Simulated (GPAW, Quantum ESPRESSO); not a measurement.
# Core-hole calculation of the Ni K edge in ZnNi (P4/mmm)

What does one-electron theory with a core hole give for the Ni K edge of ZnNi (P4/mmm)?

Calculated with GPAW 26.7.0; X-ray absorption from dipole matrix elements to empty bands, plane-wave PAW LDA.

The database entry behind the starting cell is an old determination (1936), so it need not match the best structure at ambient conditions.

## 1. The structure

It takes space group P4/mmm (No. 123, tetragonal). Conventional cell: a = 2.754 Å, b = 2.754 Å, c = 3.214 Å, α = 90.00°, β = 90.00°, γ = 90.00°. Zn has 8 Ni at 2.52 Å and 4 Zn at 2.75 Å nearest. Nearest to Ni lie 8 Zn at 2.52 Å and 4 Ni at 2.75 Å. Farther neighbours are not listed.

As a file:

```xyz
2
Lattice="2.7542 0.0000 0.0000 0.0000 2.7542 0.0000 0.0000 0.0000 3.2140" Properties=species:S:1:pos:R:3 pbc="T T T"
Zn    1.3771    1.3771    1.6070
Ni    0.0000    0.0000    0.0000
```

## 2. The field without a hole

The ground state comes first: it tells whether the system has a gap, which decides how the excited electron is treated.

File scf.py:

```python
import numpy as np
from ase import Atoms
from ase.parallel import parprint, paropen
from gpaw import GPAW, PW, FermiDirac, Mixer, MixerDif, setup_paths
from gpaw.test import gen
setup_paths.insert(0, '.')
gen('Ni', name='nch1s', xcname='LDA', corehole=(1, 0, 0), write_xml=True)
from gpaw.mpi import world
world.barrier()

atoms = Atoms('ZnNi',
    cell=[[2.75418091, 0, 0],
     [0, 2.75418091, 0],
     [0, 0, 3.214]],
    scaled_positions=[[0.5, 0.5, 0.5],
     [0, 0, 0]],
    magmoms=[0.0, 2.0],
    pbc=True)
atoms.calc = calc = GPAW(legacy_gpaw=True, mode=PW(500, force_complex_dtype=True), xc='LDA', setups={1: 'nch1s'},
    kpts={'size': (9, 9, 8), 'gamma': True}, occupations=FermiDirac(0.05),
    charge=0, mixer=MixerDif(0.05, 8, 50), maxiter=150,
    convergence={'density': 0.0001, 'eigenstates': 1e-6}, txt='scf.txt')
energy = atoms.get_potential_energy() + calc.get_reference_energy()
ef = calc.get_fermi_level()
out = dict(energy=energy, fermi=ef, forces=atoms.get_forces().tolist(), magmoms=atoms.get_magnetic_moments().tolist())
parprint(f'all-electron energy {energy:.4f} eV, Fermi level {ef:.4f} eV')
ev = np.array([[calc.get_eigenvalues(k, s) for k in range(len(calc.get_ibz_k_points()))] for s in range(calc.get_number_of_spins())])
out['homo'], out['lumo'], out['counts'] = ev[ev < ef].max(), ev[ev > ef].min(), sorted(set((ev < ef).sum((0, 2)).tolist()))
out['filled'] = (ev[:, 0] < ef).sum(1).tolist()
import json
with paropen('out.json', 'w') as f:
    json.dump(out, f)
```

The run is started by

```
$ OMP_NUM_THREADS=1 mpirun -n 4 gpaw python scf.py
```

Numbers of over 12 decimals in the logs are rounded to 6 here.

The program printed:

```text
Input parameters:
  convergence: {density: 0.0001,
                eigenstates: 1e-06}
  kpts: {gamma: True,
         size: (9, 9, 8)}
  maxiter: 150
  mixer: {backend: pulay,
          beta: 0.05,
          method: difference,
          nmaxold: 8,
          weight: 50}
  mode: {ecut: 500.0,
         force_complex_dtype: True,
         name: pw}
  occupations: {fixmagmom: False,
                name: fermi-dirac,
                width: 0.05}
  setups: {1: nch1s}

Initialize ...

[... PAW data sets ...]

Reference energy: -90088.497574  # eV

Spin-polarized calculation.
Initial magnetic moment: 2.000000

[... convergence settings ...]
Symmetries present (total): 16
  [... symmetry matrices ...]

648 k-points: 9 x 9 x 8 Monkhorst-Pack grid + [0.000000,0.000000,1/16]
75 k-points in the irreducible part of the Brillouin zone
       k-points in crystal coordinates                weights
   0:     0.00000000    0.00000000    0.00000000          1/648
   1:     0.00000000    0.00000000    0.12500000          2/648
   2:     0.00000000    0.00000000    0.25000000          2/648
   3:     0.00000000    0.00000000    0.37500000          2/648
   4:     0.00000000    0.00000000    0.50000000          1/648
   5:     0.11111111    0.00000000    0.00000000          4/648
   6:     0.11111111    0.00000000    0.12500000          8/648
   7:     0.11111111    0.00000000    0.25000000          8/648
   8:     0.11111111    0.00000000    0.37500000          8/648
   9:     0.11111111    0.00000000    0.50000000          4/648
          ...
  74:     0.44444444    0.44444444    0.50000000          4/648

Wave functions: Plane wave expansion
  Cutoff energy: 500.000 eV
  Number of coefficients (min, max): 596, 630
  Pulay-stress correction: 0.000000 eV/Ang^3 (de/decut=0.000000)
  Using FFTW library
  Wavefunction extrapolation:
    Improved wavefunction reuse through dual PAW basis

Occupation numbers: Fermi-Dirac:
  width: 0.0500  # eV

Eigensolver
   Davidson(niter=2)

Densities:
  Coarse grid: 15*15*18 grid
  Fine grid: 30*30*36 grid
  Total Charge: 0.000000

Density mixing:
  Method: difference
  Backend: pulay
  Linear mixing parameter: 0.05
  old densities: 8
  Width of damping distribution: 1.1
  Damping of long wavelength oscillations: 50

[... Hamiltonian set-up ...]
Number of atoms: 2
Number of atomic orbitals: 21
Number of bands in calculation: 21
Number of valence electrons: 28
Bands to converge: occupied

... initialized

Initializing position-dependent things.

Density initialized from atomic densities
Creating initial wave functions:
  21 bands from LCAO basis set

Positions:
   0 Zn     1.377090    1.377090    1.607000    ( 0.0000,  0.0000,  0.0000)
   1 Ni     0.000000    0.000000    0.000000    ( 0.0000,  0.0000,  2.0000)

Unit cell:
           periodic     x           y           z      points  spacing
  1. axis:    yes    2.754181    0.000000    0.000000    15     0.1836
  2. axis:    yes    0.000000    2.754181    0.000000    15     0.1836
  3. axis:    yes    0.000000    0.000000    3.214000    18     0.1786

  Lengths:   2.754181   2.754181   3.214000
  Angles:   90.000000  90.000000  90.000000

Effective grid spacing dv^(1/3) = 0.1819

iter:   1   -11.458765                   +2.0013
iter:   2   -11.411541   -0.61  -1.61    +0.7975
iter:   3   -10.946317   -1.16  -1.73    +0.1663
iter:   4   -11.005653   -2.02  -1.72    +0.0799
iter:   5   -11.003475   -1.54  -1.87    +0.0749
iter:   6   -10.936892   -3.15  -2.31    +0.0380
iter:   7   -10.908435   -1.92  -2.18    -0.0153
iter:   8   -10.915468   -3.46  -2.63    -0.0098
iter:   9   -10.893294   -3.28  -2.43    -0.0055
iter:  10   -10.891565   -4.49  -2.95    -0.0003
iter:  11   -10.891868c  -5.98  -2.96    +0.0011
iter:  12   -10.886910c  -3.52  -2.92    +0.0005
iter:  13   -10.886833c  -4.85  -3.60    +0.0001
iter:  14   -10.886855c  -6.58c -3.90    -0.0000
iter:  15   -10.886864c  -7.55c -3.79    -0.0000
iter:  16   -10.886816c  -5.39  -3.74    -0.0000
iter:  17   -10.886818c  -7.11c -4.58c   +0.0000

Converged after 17 iterations.

Dipole moment: (-0.000000, -0.000000, 0.000000) |e|*Ang

Total magnetic moment: (0.000000, 0.000000, 0.000002)
Local magnetic moments:
   0 Zn ( 0.000000,  0.000000,  0.000000)
   1 Ni ( 0.000000,  0.000000,  0.000002)

Energy contributions relative to reference atoms: (reference = -90088.497574)

Kinetic:         +0.743008
Potential:       +2.710480
External:        +0.000000
XC:             -14.376867
Entropy (-ST):   -0.006128
Local:           +0.039626
SIC:             +0.000000
--------------------------
Free energy:    -10.889882
Extrapolated:   -10.886818

Spin contamination: 0.000001 electrons
Showing only first 2 kpts
                      Up                     Down
 Kpt  Band  Eigenvalues  Occupancy  Eigenvalues  Occupancy
  0    12      6.46716    1.00000      6.46717    1.00000
  0    13      6.68114    1.00000      6.68114    1.00000
  0    14     11.11515    0.00000     11.11515    0.00000
  0    15     16.38615    0.00000     16.38615    0.00000

  1    12      6.38928    1.00000      6.38928    1.00000
  1    13      6.67461    1.00000      6.67461    1.00000
  1    14      9.70581    0.00000      9.70581    0.00000
  1    15     16.75951    0.00000     16.75951    0.00000

Fermi level: 7.40968

No gap
No difference between direct/indirect transitions

Forces in eV/Ang:
  0 Zn   -0.00000   -0.00000    0.00000
  1 Ni    0.00000    0.00000    0.00000
Scalar-relativistic atomic LDA calculation for Ni (Nickel, Z=28)
Core hole in 1s state (1s occupation: 2.0)
600 radial gridpoints.
|------------------------------------------------|
|------------------------------------------------|
[... the atom generator's iteration count ...]

Energy contributions:
-------------------------
Kinetic:    +1537.751258
XC:           -60.699976
Potential:  -2994.820198
-------------------------
Total:      -1517.768916

state      eigenvalue         ekin         rmax
-----------------------------------------------
1s^2.0 :  -301.035028   388.934024        0.035
2s^2.0 :   -35.997604    72.392377        0.205
2p^6.0 :   -31.023259    70.728959        0.165
3s^2.0 :    -4.059448    15.962886        0.640
3p^6.0 :    -2.618967    14.035345        0.646
3d^8.0 :    -0.335915     8.991402        0.627
4s^2.0 :    -0.215280     1.327822        2.220
4p^0.0 :    -0.049170     0.563687        3.144
-----------------------------------------------
(units: Bohr and Hartree)

Generating PAW setup
Kinetic energy of the core from tauc = 1391.507298
Cutoffs:
rc(s)=2.200
rc(p)=2.280
rc(d)=2.150
rc(vbar)=2.220
rc(comp)=2.180
rc(nct)=2.280

Kinetic energy of the core states: 1378.952329
Charge: 0.0
Core electrons: 12.0
Valence electrons: 16.0
Pseudo-core charge: 0.043714
Shape function alpha=2.104
Pseudo-electron charge 4.284307
state    eigenvalue         norm
--------------------------------
4s(2) :    -0.215280     1.060160
*s    :     0.784720
3p(6) :    -2.618967     0.052480
4p(0) :    -0.049170     1.003908
3d(8) :    -0.335915     0.225674
*d    :     0.664085
--------------------------------

Diagonalizing with gridspacing h=0.050

state   all-electron     PAW
-------------------------------
4s:      -0.215280    -0.215531
3p:      -2.618967    -2.619713
3d:      -0.335915    -0.336667
*f:                    0.071842
-------------------------------
all-electron energy -90099.3844 eV, Fermi level 7.4097 eV
```

Elapsed: 12 s, on 4 MPI ranks of Arm Neoverse V2, shared host; peak memory 0.23 GiB.

The mesh shows no gap, so the system is treated as a metal and the core electron is put at the Fermi level (neutral cell).

## 3. Spectrum without a core hole, Ni atom 2

This cheap baseline ignores the attraction of the hole: it shows the absorber's empty states as they are in the ground state. The data set with a hole of occupation 0 only carries the core orbital.

The absorber has 8 Zn at 2.52 Å, 4 Ni at 2.75 Å and 2 Ni at 3.21 Å (14-fold, site symmetry 4/mmm).

File xas.py:

```python
import numpy as np
from ase import Atoms
from ase.parallel import parprint, paropen
from gpaw import GPAW, PW, FermiDirac, Mixer, MixerDif, setup_paths
from gpaw.test import gen
setup_paths.insert(0, '.')
gen('Ni', name='nch1s', xcname='LDA', corehole=(1, 0, 0), write_xml=True)
from gpaw.mpi import world
world.barrier()

atoms = Atoms('ZnNi',
    cell=[[2.75418091, 0, 0],
     [0, 2.75418091, 0],
     [0, 0, 3.214]],
    scaled_positions=[[0.5, 0.5, 0.5],
     [0, 0, 0]],
    magmoms=[0.0, 2.0],
    pbc=True)
atoms.calc = calc = GPAW(legacy_gpaw=True, mode=PW(500, force_complex_dtype=True), xc='LDA', setups={1: 'nch1s'},
    kpts={'size': (12, 12, 11), 'gamma': True}, occupations=FermiDirac(0.1),
    charge=0, mixer=MixerDif(0.05, 8, 50), maxiter=150,
    convergence={'density': 0.0001, 'eigenstates': 1e-6}, txt='scf.txt')
energy = atoms.get_potential_energy() + calc.get_reference_energy()
ef = calc.get_fermi_level()
out = dict(energy=energy, fermi=ef, forces=atoms.get_forces().tolist(), magmoms=atoms.get_magnetic_moments().tolist())
parprint(f'all-electron energy {energy:.4f} eV, Fermi level {ef:.4f} eV')
ev = np.array([[calc.get_eigenvalues(k, s) for k in range(len(calc.get_ibz_k_points()))] for s in range(calc.get_number_of_spins())])
out['homo'], out['lumo'], out['counts'] = ev[ev < ef].max(), ev[ev > ef].min(), sorted(set((ev < ef).sum((0, 2)).tolist()))
out['filled'] = (ev[:, 0] < ef).sum(1).tolist()

from ase.units import Ha
from gpaw.xas import dipole_matrix_elements
nb = int(calc.get_number_of_electrons() / 2) + 23
top = nb
nscf = calc.fixed_density(kpts={'size': (7, 7, 6), 'gamma': True},
    convergence={'eigenstates': 1.0}, txt='nscf.txt')
nscf.diagonalize_full_hamiltonian(nbands=nb)
cell = atoms.cell.array
ops = [cell.T @ U.T @ np.linalg.inv(cell.T) for U in nscf.wfs.kd.symmetry.op_scc]
E = np.arange(-25, 34, 0.1)
fwhm = np.interp(E, [4, 25], [1.44, 3.5])
Y, X, zero, highest = 0, 0, 1e9, 1e9
for spin in range(nscf.get_number_of_spins()):
    wfs = nscf.wfs
    mine = wfs.bd.get_slice()  # this rank's bands
    A = dipole_matrix_elements(wfs.setups[1])
    eps = np.zeros((wfs.kd.nibzkpts, nb))
    d = np.zeros((3, A.shape[1], wfs.kd.nibzkpts, nb), complex)
    for kpt in wfs.kpt_u:
        if kpt.s == spin and 1 in kpt.P_ani:
            eps[kpt.k, mine] = kpt.eps_n * Ha
            d[:, :, kpt.k, mine] = (kpt.weight * wfs.nspins / 2) ** 0.5 * np.inner(A, kpt.P_ani[1])
    world.sum(eps)
    world.sum(d)
    T = np.einsum('amkn,bmkn->abkn', d, d.conj()).real
    T = sum(np.einsum('ai,ijkn,bj->abkn', R, T, R) for R in ops) / len(ops)
    empty = eps > ef
    zero, highest = min(zero, eps[empty].min()), min(highest, eps[:, top - 1].min())
    lines = [(eps, T, empty)] if spin == 0 else lines + [(eps, T, empty)]
for eps, T, empty in lines:
    f = np.einsum('aakn->akn', T).reshape(3, -1)
    x = eps.ravel() - zero
    w = np.interp(x, E, fwhm) / 2.35482
    g = np.exp(-0.5 * ((E[:, None] - x) / w) ** 2) / (w * (2 * np.pi) ** 0.5)
    Y = Y + (f * empty.ravel()) @ g.T
    X = X + (f * ~empty.ravel()) @ g.T
out.update(E=E.round(2).tolist(), xas=Y.tolist(), xes=X.tolist(), zero=zero, valid=highest - zero, nk=len(eps), nb=nb)
for i in range(0, len(E), 10):
    parprint(f'{E[i]:7.2f}', *(f'{v:10.3e}' for v in Y[:, i]))
import json
with paropen('out.json', 'w') as f:
    json.dump(out, f)
```

The run is started by

```
$ OMP_NUM_THREADS=1 mpirun -n 4 gpaw python xas.py
```

The program printed:

```text
Input parameters:
  convergence: {density: 0.0001,
                eigenstates: 1e-06}
  kpts: {gamma: True,
         size: (12, 12, 11)}
  maxiter: 150
  mixer: {backend: pulay,
          beta: 0.05,
          method: difference,
          nmaxold: 8,
          weight: 50}
  mode: {ecut: 500.0,
         force_complex_dtype: True,
         name: pw}
  occupations: {fixmagmom: False,
                name: fermi-dirac,
[...]
4s:      -0.215280    -0.215531
3p:      -2.618967    -2.619713
3d:      -0.335915    -0.336667
*f:                    0.071842
-------------------------------
all-electron energy -90099.3864 eV, Fermi level 7.3656 eV
 -25.00 3.119e-254 3.119e-254 6.342e-254
 -24.00 1.814e-244 1.814e-244 3.512e-244
 -23.00 6.756e-235 6.756e-235 1.242e-234
 -22.00 1.612e-225 1.612e-225 2.808e-225
[...]
32.00  3.490e-07  3.490e-07  3.747e-07
  33.00  3.425e-07  3.425e-07  3.363e-07
[key lines of the parts left out:]
Converged after 16 iterations.
Dipole moment: (0.000000, -0.000000, 0.000000) |e|*Ang
Free energy:    -10.900457
Fermi level: 7.36555
```

Wall time 32 s (4 MPI ranks); peak memory 0.31 GiB.

The Ni K spectrum, Ni atom 2, no core hole (energy from the lowest empty level; intensity scaled to a mean of 1 over the first 20 eV; polarised curves are means over the symmetry-equivalent atoms):

```tsv
E (eV)	isotropic	ε ⊥ c	ε ∥ c
-2.0	0.00	0.00	0.00
-1.5	0.01	0.01	0.01
-1.0	0.04	0.03	0.04
-0.5	0.13	0.12	0.15
0.0	0.30	0.28	0.34
0.5	0.46	0.44	0.51
1.0	0.52	0.51	0.56
1.5	0.50	0.48	0.56
2.0	0.50	0.46	0.58
2.5	0.54	0.52	0.59
3.0	0.54	0.54	0.54
3.5	0.51	0.49	0.57
4.0	0.52	0.44	0.70
4.5	0.57	0.46	0.80
5.0	0.63	0.53	0.83
5.5	0.72	0.63	0.91
6.0	0.84	0.75	1.02
6.5	0.90	0.83	1.03
7.0	0.85	0.82	0.90
7.5	0.77	0.78	0.73
8.0	0.76	0.79	0.70
8.5	0.86	0.87	0.84
9.0	0.99	0.97	1.01
9.5	1.05	1.05	1.06
10.0	1.05	1.08	0.99
10.5	1.02	1.09	0.89
11.0	1.01	1.10	0.85
11.5	1.06	1.14	0.90
12.0	1.15	1.21	1.03
12.5	1.25	1.27	1.19
13.0	1.33	1.34	1.32
13.5	1.40	1.39	1.42
14.0	1.42	1.40	1.47
14.5	1.41	1.37	1.47
15.0	1.37	1.33	1.45
15.5	1.35	1.31	1.43
16.0	1.36	1.34	1.40
16.5	1.41	1.43	1.38
17.0	1.47	1.53	1.35
17.5	1.50	1.59	1.32
18.0	1.48	1.58	1.29
18.5	1.43	1.52	1.25
19.0	1.36	1.43	1.21
19.5	1.28	1.35	1.16
20.0	1.22	1.28	1.10
20.5	1.16	1.23	1.03
21.0	1.11	1.18	0.96
21.5	1.04	1.11	0.89
22.0	0.98	1.04	0.85
22.5	0.93	0.97	0.85
23.0	0.92	0.94	0.88
23.5	0.94	0.93	0.95
24.0	0.98	0.95	1.04
24.5	1.03	0.97	1.14
25.0	1.08	1.00	1.23
25.5	1.10	1.01	1.29
26.0	1.10	1.00	1.32
26.5	1.09	0.97	1.32
27.0	1.06	0.95	1.29
27.5	1.03	0.92	1.26
28.0	1.01	0.91	1.22
28.5	1.00	0.90	1.19
29.0	1.00	0.91	1.17
29.5	1.00	0.92	1.16
30.0	1.01	0.94	1.15
30.5	1.02	0.96	1.15
31.0	1.03	0.98	1.14
31.5	1.03	0.99	1.11
32.0	1.02	0.99	1.06
```

Main maxima below 30 eV (height): 2.8 eV (0.55), 6.5 eV (0.90), 9.7 eV (1.06), 14.0 eV (1.42), 17.6 eV (1.50) and 25.8 eV (1.11). A K edge sees empty p states, which here mix into the lowest empty bands, so that weight starts at the zero.

The same matrix elements for filled bands give the Ni K emission of Ni atom 2 (ground-state approximation; energy from the lowest empty level, largest value 1):

```tsv
E (eV)	emission
-24.00	0.00
-23.25	0.00
-22.50	0.00
-21.75	0.00
-21.00	0.00
-20.25	0.00
-19.50	0.00
-18.75	0.00
-18.00	0.00
-17.25	0.00
-16.50	0.00
-15.75	0.00
-15.00	0.00
-14.25	0.00
-13.50	0.00
-12.75	0.00
-12.00	0.00
-11.25	0.00
-10.50	0.01
-9.75	0.03
-9.00	0.12
-8.25	0.38
-7.50	0.66
-6.75	0.55
-6.00	0.42
-5.25	0.47
-4.50	0.52
-3.75	0.60
-3.00	0.83
-2.25	1.00
-1.50	0.83
-0.75	0.57
0.00	0.31
0.75	0.07
1.50	0.01
2.25	0.00
3.00	0.00
```

Emission maxima: -7.4 eV (0.67) and -2.2 eV (1.00).

## 4. Reference energy of the supercell

The photon energy needs a difference of total energies, so the cell and mesh of the coming hole run are first run without a hole.

scf.py: that of step 2 with these lines changed.

```diff
@@ -10,12 +10,26 @@
 
-atoms = Atoms('ZnNi',
-    cell=[[2.75418091, 0, 0],
-     [0, 2.75418091, 0],
-     [0, 0, 3.214]],
-    scaled_positions=[[0.5, 0.5, 0.5],
-     [0, 0, 0]],
-    magmoms=[0.0, 2.0],
+atoms = Atoms('Zn8Ni8',
+    cell=[[5.50836183, 0, 3.214],
+     [0, 5.50836183, 3.214],
+     [0, -5.50836183, 3.214]],
+    scaled_positions=[[0.25, 0.25, 0],
+     [0.25, 0.75, 0.5],
+     [0.25, 0.5, 0.75],
+     [0.25, 0, 0.25],
+     [0.75, 0.5, 0.25],
+     [0.75, 0.25, 0.5],
+     [0.75, 0, 0.75],
+     [0.75, 0.75, 0],
+     [0, 0, 0],
+     [0, 0.5, 0.5],
+     [0, 0.25, 0.75],
+     [0, 0.75, 0.25],
+     [0.5, 0.25, 0.25],
+     [0.5, 0, 0.5],
+     [0.5, 0.75, 0.75],
+     [0.5, 0.5, 0]],
+    magmoms=[0.0, 0.0, 0.0, 0.0, 0.0, 0.0, 0.0, 0.0, 2.0, 2.0, 2.0, 2.0, 2.0, 2.0, 2.0, 2.0],
     pbc=True)
-atoms.calc = calc = GPAW(legacy_gpaw=True, mode=PW(500, force_complex_dtype=True), xc='LDA', setups={1: 'nch1s'},
-    kpts={'size': (9, 9, 8), 'gamma': True}, occupations=FermiDirac(0.05),
+atoms.calc = calc = GPAW(legacy_gpaw=True, mode=PW(500, force_complex_dtype=True), xc='LDA', setups={8: 'nch1s'},
+    kpts={'size': (3, 3, 3), 'gamma': True}, occupations=FermiDirac(0.1),
     charge=0, mixer=MixerDif(0.05, 8, 50), maxiter=150,
```

The run is started by

```
$ OMP_NUM_THREADS=1 mpirun -n 4 gpaw python scf.py
```

The program printed:

```text
Input parameters:
  convergence: {density: 0.0001,
                eigenstates: 1e-06}
  kpts: {gamma: True,
         size: (3, 3, 3)}
  maxiter: 150
  mixer: {backend: pulay,
          beta: 0.05,
          method: difference,
          nmaxold: 8,
          weight: 50}
  mode: {ecut: 500.0,
         force_complex_dtype: True,
         name: pw}
  occupations: {fixmagmom: False,
                name: fermi-dirac,
[...]
*s    :     0.784720
3p(6) :    -2.618967     0.052480
4p(0) :    -0.049170     1.003908
3d(8) :    -0.335915     0.225674
*d    :     0.664085
--------------------------------

Diagonalizing with gridspacing h=0.050

state   all-electron     PAW
-------------------------------
4s:      -0.215280    -0.215531
3p:      -2.618967    -2.619713
3d:      -0.335915    -0.336667
*f:                    0.071842
-------------------------------
all-electron energy -720795.0978 eV, Fermi level 7.2748 eV
[key lines of the parts left out:]
Converged after 17 iterations.
Dipole moment: (0.000000, -0.000000, 0.000000) |e|*Ang
Free energy:    -87.229174
Fermi level: 7.27478
```

Elapsed: 1.8 min, on 4 MPI ranks; peak memory 0.53 GiB; 7.4 min of CPU time.

Reference energy: -720795.098 eV with the cores included.

[end of part 1 of 2]

[Banner, clock and machine lines of the logs are left out without a mark of their own.]

[Logs are printed without paths, hosts, clocks, repeated set-up lines and the standing remarks that a program may print on its own settings, such as how far it seeks lower states.]

[Hosts, paths, dates, database ids (printed as entryN), source tags and the programs' standing remarks are cut or masked in the printed files.]

[Lists of maxima count a maximum above −3 eV only where it reaches 4 % of the highest in the window and stands out from its surroundings by 2 % of it (1.5 % where it reaches 55 %); shoulders and weaker maxima are passed over, and of the rest the first, up to two pre-edge ones and the few strongest are named.]

[This study's Quantum ESPRESSO runs used version 7.5.]
